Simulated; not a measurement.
**Functionals and the couplings of LaAs (Fm-3m)**

Do a meta-GGA, a Hubbard U or exact exchange strengthen the electron–phonon matrix elements of LaAs (Fm-3m)?

Calculated with an electronic-structure code; DFT PBEsol, scalar-relativistic, plane waves, PAW, in the first sound run; inputs show where later runs differ.

This is a report of a sequence of runs, with most program output left out.

## Step 1: Starting point

It takes space group Fm-3m (No. 225, cubic). The conventional cell has a = 6.151 Å, b = 6.151 Å, c = 6.151 Å, α = 90.00°, β = 90.00°, γ = 90.00°. La has 6 As at 3.08 Å nearest. As has 6 La at 3.08 Å nearest. Farther neighbours are not listed.

Structure file:

```cif
data_structure
_symmetry_space_group_name_H-M 'P 1'
_symmetry_Int_Tables_number 1
_cell_length_a 4.3494
_cell_length_b 4.3494
_cell_length_c 4.3494
_cell_angle_alpha 60.000
_cell_angle_beta 60.000
_cell_angle_gamma 60.000
_cell_volume 58.18
loop_
_atom_site_label
_atom_site_type_symbol
_atom_site_fract_x
_atom_site_fract_y
_atom_site_fract_z
_atom_site_occupancy
La1 La 0.50000 0.50000 0.50000 1
As2 As 0.00000 0.00000 0.00000 1
```

## Step 2: Relaxation

The structure is brought to rest under this functional.

The input, input.yaml:

```yaml
crystal:
  lattice:
    - [0.0, 3.0755, 3.0755]
    - [3.0755, 0.0, 3.0755]
    - [3.0755, 3.0755, 0.0]
  atoms:
    - { symbol: La, position: [0.5, 0.5, 0.5] }
    - { symbol: As, position: [0.0, 0.0, 0.0] }
kpoints:
  mp_grid: { grid: [8, 8, 8] }
hamiltonian:
  xc: pbesol
scf:
  occupations: { method: gaussian, width: 0.1 }
output:
  forces: true
  stress: true
  eigenvalues: true
  write_density: true
  write_potential: true
  elf: true
  volumetric_format: npy
relax:
  adjacent_minimum: "off"
  f_tol: 0.005
  max_steps: 80
  cell: { stress_tol: 0.05 }
```

Run with:

```
dft run input.yaml --threads 8 --pin off --max-ram 20480MiB --backend cpu --events-out ev --progress --plain --runs-dir out
```

Elapsed: 3.1 s, on 8 threads of Arm Neoverse N1, shared host; peak memory 0.48 GiB; 17 s of CPU time.

Relaxation path:

```
step  energy less that of the first step (eV)  largest force component (eV/Å)  pressure (GPa)  volume (Å³)
   1                                   0.0000                          0.0000           -1.34        58.18
   2                                  -0.0006                          0.0000            1.36        55.99
   3                                  -0.0049                          0.0000           -0.04        57.07
   4                                  -0.0048                          0.0000           -0.04        57.07
```

The log counts 1 steps on a newly chosen plane-wave basis, not all of them marked here; energy and pressure can jump at such steps.

```
conventional cell, symmetrised  before  after  change
                         a (Å)   6.151  6.112  -0.6 %
                         b (Å)   6.151  6.112  -0.6 %
                         c (Å)   6.151  6.112  -0.6 %
              volume (Å³/atom)   29.09  28.54  -1.9 %
```

The relaxed structure:

```cif
data_structure
_symmetry_space_group_name_H-M 'P 1'
_symmetry_Int_Tables_number 1
_cell_length_a 4.3217
_cell_length_b 4.3217
_cell_length_c 4.3217
_cell_angle_alpha 60.000
_cell_angle_beta 60.000
_cell_angle_gamma 60.000
_cell_volume 57.07
loop_
_atom_site_label
_atom_site_type_symbol
_atom_site_fract_x
_atom_site_fract_y
_atom_site_fract_z
_atom_site_occupancy
La1 La 0.50000 0.50000 0.50000 1
As2 As 0.00000 0.00000 0.00000 1
```

This step gave:

```
pressure          : -0.03783 GPa
volume per atom   : 28.54 Å³
metallic on mesh  : yes
gap on the k-mesh : 0 eV
```

Valence density in the ac plane of the conventional cell at fractional y = 0.000, with atoms of La and As within 0.2 Å of it. It is the smooth field of the valence electrons, not physical close to the nuclei.

Values in e/Å³, 9 rows by 16 columns, each cell a mean:
```
11  3  1  0  0  1  1  2  2  1  1  0  0  0  1  7
 0  0  0  0  0  0  0  1  1  0  0  0  0  0  0  0
 0  0  0  0  0  0  0  0  0  0  0  0  0  0  0  0
 1  1  1  0  0  0  1  4  5  2  0  0  0  0  1  1
 1  2  1  0  0  0  2 15 22  6  1  0  0  1  2  2
 1  1  0  0  0  0  1  2  2  1  0  0  0  0  1  1
 0  0  0  0  0  0  0  0  0  0  0  0  0  0  0  0
 1  1  0  0  0  0  1  1  1  1  0  0  0  0  0  1
18  5  1  0  0  1  1  2  1  2  1  0  0  0  2 12
```
Columns run along a (6.1 Å), rows up along c (6.1 Å), edges of the conventional cell, whose origin can differ from the input's. Atoms in or near the plane, at fractional coordinates: La at (0.50, 0.00), La at (0.00, 0.50), As at (0.00, 0.00), As at (0.50, 0.50).

Electrostatic potential energy in the ac plane of the conventional cell at fractional y = 0.000, with atoms of La and As within 0.2 Å of it. With pseudopotentials it is smooth inside the atoms' cores, unlike the true potential.

Ten even steps from '_' (-35 eV) to '@' (22 eV), each cell a mean:
```
@@##++####**::__--..__==####**++@@
**++**%%##**==..____::**##%%##++++
**####%%%%##**++====**##%%%%%%##**
####%%%%%%%%##########%%%%%%%%%%##
######%%%%%%%%######%%%%%%%%%%####
==++**##%%%%####****##%%%%%%##**==
__..==####%%**++++++++##%%##**::__
::__::**####++##@@@@++**####==__..
++__..**####++%%@@@@++**####==__--
____--**####++++%%##++######++..__
..--++##%%%%##++++++**##%%##**==::
****##%%%%%%%%######%%%%%%%%##****
####%%%%%%%%%%########%%%%%%%%####
####%%%%%%%%##******####%%%%%%%%##
++++##%%%%##++--..::==**##%%##**++
%%++++####**--______..++######++##
@@%%++####**..__++::__==####****@@
```
Columns run along a (6.1 Å; values clipped at the 3rd and 97th percentile), rows up along c (6.1 Å), edges of the conventional cell, whose origin can differ from the input's. Atoms in or near the plane, at fractional coordinates: La at (0.50, 0.00), La at (0.00, 0.50), As at (0.00, 0.00), As at (0.50, 0.50).

ELF in the ac plane of the conventional cell at fractional y = 0.000, with atoms of La and As within 0.2 Å of it. It is the smooth field of the valence electrons, not physical close to the nuclei.

Ten even steps from '0' (0.08) to '9' (0.80), each cell a mean:
```
24773597149825862
67872389999514886
88851037885103788
55420012321001345
32100245554310012
87301688888730158
99822787668841599
27953774236852894
06953773126853891
69942786347852797
99612688778841389
54101467777620035
32210122332100123
77641014552002577
78862169998314887
36872499679725874
13773596029835862
```
Columns run along a (6.1 Å), rows up along c (6.1 Å), edges of the conventional cell, whose origin can differ from the input's. Atoms in or near the plane, at fractional coordinates: La at (0.50, 0.00), La at (0.00, 0.50), As at (0.00, 0.00), As at (0.50, 0.50).

The largest force is now zero by symmetry and the largest stress component 0.038 GPa, small enough for phonons.

## Step 3: Couplings at the supercell's wavevectors: Gaussian smearing of 0.3 eV

Displaced supercells give the couplings at their own wavevectors under any functional, without linear response.

The input, input.yaml:

```yaml
crystal:
  lattice:
    - [0.0, 3.0558814261, 3.0558814261]
    - [3.0558814261, 0.0, 3.0558814261]
    - [3.0558814261, 3.0558814261, 0.0]
  atoms:
    - { symbol: La, position: [0.5, 0.5, 0.5] }
    - { symbol: As, position: [0.0, 0.0, 0.0] }
kpoints:
  mp_grid: { grid: [8, 8, 8] }
hamiltonian:
  xc: pbesol
scf:
  occupations: { method: gaussian, width: 0.3 }
output:
  eigenvalues: true
phonons:
  method: fd
  supercell: [2, 2, 2]
  temperatures: { t_max: 1000, t_step: 50 }
  qpath:
    path:
      - [[0.0, 0.0, 0.0], [0.5, 0.0, 0.5], [0.625, 0.25, 0.625]]
      - [[0.375, 0.375, 0.75], [0.0, 0.0, 0.0], [0.5, 0.5, 0.5], [0.5, 0.25, 0.75], [0.5, 0.0, 0.5]]
    npoints: 10
  commensurate_couplings: { mesh: [16, 16, 16] }
```

Run time: 49 s. Hardware: 8 threads; peak memory 2.8 GiB.

This step gave:

```
gap by band count                                                              : 0.07702 eV
zero point energy                                                              : 0.04530 eV/cell
share of imaginary modes in the plain interpolation between solved wavevectors : 0
highest frequency, solved or plainly interpolated                              : 168.4 cm⁻¹
Debye temperature (second moment)                                              : 232 K
```

At the supercell's wavevectors; few wavevectors, no converged lambda. Couplings at the supercell's wavevectors:

```
channel  q1   q2   q3  star  mode  omega (meV)  lambda, width 0.196 eV  lambda, width 0.393 eV  <D²> (eV/Å)², width 0.196 eV  <D²> (eV/Å)², width 0.393 eV
      1   0    0    0     1     4         16.3                  0.4287                  0.5211                        0.7345                         1.609
      1   0    0    0     1     5         16.3                  0.4287                  0.5211                        0.7345                         1.609
      1   0    0    0     1     6         16.3                  0.4287                  0.5211                        0.7345                         1.609
      1   0    0  0.5     4     1        12.32                5.29e-18                 8.64e-7                       0.00989                       0.02113
      1   0    0  0.5     4     2        12.32                5.29e-18                 8.64e-7                       0.00989                       0.02113
      1   0    0  0.5     4     3        16.88                6.24e-17                 5.37e-6                        0.1181                        0.1329
      1   0    0  0.5     4     4        16.88                6.24e-17                 5.37e-6                        0.1181                        0.1329
      1   0    0  0.5     4     5        19.75                7.88e-17                 4.60e-6                        0.3782                        0.2885
      1   0    0  0.5     4     6        20.85                9.45e-17                 5.99e-6                        0.2728                         0.226
      1   0  0.5  0.5     3     1        9.579                 0.05795                 0.09222                       0.09471                        0.2019
      1   0  0.5  0.5     3     2        9.579                 0.05795                 0.09222                       0.09471                        0.2019
      1   0  0.5  0.5     3     3        13.77                 0.01853                 0.03472                       0.06513                        0.1635
      1   0  0.5  0.5     3     4        17.13                   0.692                  0.3453                         3.192                         2.133
      1   0  0.5  0.5     3     5        17.13                   0.692                  0.3453                         3.192                         2.133
      1   0  0.5  0.5     3     6        18.87                 0.00334                0.006977                       0.01809                       0.05059
```

At the supercell's wavevectors; few wavevectors, no converged lambda. The same on a denser k mesh:

```
channel  q1   q2   q3  star  mode  omega (meV)  lambda, width 0.196 eV  lambda, width 0.393 eV  <D²> (eV/Å)², width 0.196 eV  <D²> (eV/Å)², width 0.393 eV
      1   0    0    0     1     4         16.3                  0.1595                  0.3501                        0.3238                         1.232
      1   0    0    0     1     5         16.3                  0.1595                  0.3501                        0.3238                         1.232
      1   0    0    0     1     6         16.3                  0.1595                  0.3501                        0.3238                         1.232
      1   0    0  0.5     4     1        12.32                2.16e-17                 7.70e-7                       0.02967                        0.0238
      1   0    0  0.5     4     2        12.32                2.16e-17                 7.70e-7                       0.02967                        0.0238
      1   0    0  0.5     4     3        16.88                7.52e-17                 3.84e-6                        0.1046                          0.12
      1   0    0  0.5     4     4        16.88                7.52e-17                 3.84e-6                        0.1046                          0.12
      1   0    0  0.5     4     5        19.75                3.30e-17                 2.91e-6                        0.1165                        0.2312
      1   0    0  0.5     4     6        20.85                2.25e-17                 3.48e-6                       0.04773                        0.1663
      1   0  0.5  0.5     3     1        9.579                  0.1311                 0.09417                        0.1975                        0.2143
      1   0  0.5  0.5     3     2        9.579                  0.1311                 0.09417                        0.1975                        0.2143
      1   0  0.5  0.5     3     3        13.77                 0.01818                  0.0289                        0.0589                        0.1414
      1   0  0.5  0.5     3     4        17.13                  0.6262                  0.3621                         2.662                         2.325
      1   0  0.5  0.5     3     5        17.13                  0.6262                  0.3621                         2.662                         2.325
      1   0  0.5  0.5     3     6        18.87                0.004746                0.005581                       0.02368                       0.04207
```

Among the solved wavevectors the lowest mode, translations apart, is 77.3 cm⁻¹, so these are real on this k mesh.

## Step 4: Couplings at the supercell's wavevectors: r2SCAN at the same cell, Gaussian smearing of 0.3 eV

This step: DFT r2SCAN, scalar-relativistic, plane waves, PAW.

input.yaml: that of step 3 with these lines changed.

```diff
@@ -11,3 +11,3 @@
 hamiltonian:
-  xc: pbesol
+  xc: r2scan
 scf:
@@ -25,2 +25,2 @@
     npoints: 10
-  commensurate_couplings: { mesh: [16, 16, 16] }
+  commensurate_couplings: {}
```

Wall time 1.9 min (8 threads); peak memory 4.8 GiB.

This step gave:

```yaml
gap_by_band_count: 0.02034 eV
zero_point_energy: 0.04754 eV/cell
highest_frequency_solved_or_plainly_interpolated: 180.2 cm⁻¹
debye_temperature_second_moment: 244 K
```

[end of part 1 of 2]

[Logs are printed without paths, hosts, clocks, repeated set-up lines and the standing remarks that a program may print on its own settings, such as how far it seeks lower states.]

[Hosts, paths, dates, database ids (printed as entryN), source tags and the programs' standing remarks are cut or masked in the printed files.]
